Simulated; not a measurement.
# Calculated records

## The (100) face of fcc Pt (8-atom slab): surface electronic structure

The cell holds 8 atoms: 8 Pt. Its edges and angles: a = 2.773 Å, b = 3.922 Å, c = 29.726 Å, α = 90.0°, β = 90.0°, γ = 135.0°. It derives from Pt. How the cell was made: stoichiometric; both faces alike.; then relaxed. Regions: L1, 1 atom (1 Pt); L2, 1 atom (1 Pt); L3, 1 atom (1 Pt); mid, 2 atoms (2 Pt); rest, 3 atoms (3 Pt). Vacuum lies along c.

```yaml
method: DFT, PBEsol, plane-wave PAW, default files, scalar-relativistic
program: unnamed code
settings_of_one_run: cutoff 420 eV, 18×18×1 k-mesh, Fermi-Dirac occupations, smearing width 0.05 eV, photon energies (21.2, 100, 150, 1486.7, 5950) eV, gaussian fwhm 0.35 eV, lorentzian fwhm at zero 0.2 eV, lorentzian slope 0.03 eV per eV, sample temperature 77 K, light linear, emission gaussian fwhm 0.8 eV, DOS method Gaussian, spectral half width 0.15 eV, supercell matrix ([1, 0, 0], [0, 1, 0], [0, 0, 1]), paw
cost: 2 runs, 62 s in all on 4 threads of Intel Xeon Platinum 8375C at 2.90GHz (Ice Lake), shared host (the runs of this entry)
notes: The program’s warnings: gradients without spin orbit and xc potential rough in thin density. Spin–orbit coupling is left out, which matters for the heavy atoms here.
work_function: 5.79 eV
pt_5d_centre_of_the_filled_part_above_minus_10_ev_from_the_plotted_curve_middle: -3.44 eV
pt_5d_centre_of_the_filled_part_above_minus_10_ev_from_the_plotted_curve_layer_1: -2.66 eV
pt_5d_centre_of_the_filled_part_above_minus_10_ev_from_the_plotted_curve_layer_3: -3.50 eV
```

The Fermi level of the (100) face of fcc Pt (8-atom slab) lies 5.79 eV below the vacuum. Only the strongest levels a point were stored, too few to count surface states.

[Logs are printed without paths, hosts, clocks, repeated set-up lines and the standing remarks that a program may print on its own settings, such as how far it seeks lower states.]

[Hosts, paths, dates, database ids (printed as entryN), source tags and the programs' standing remarks are cut or masked in the printed files.]

[Maps of the electrostatic potential energy from the program leave out the sawtooth potential of an applied field or a dipole correction, so their vacuum need not be flat; work functions include it.]
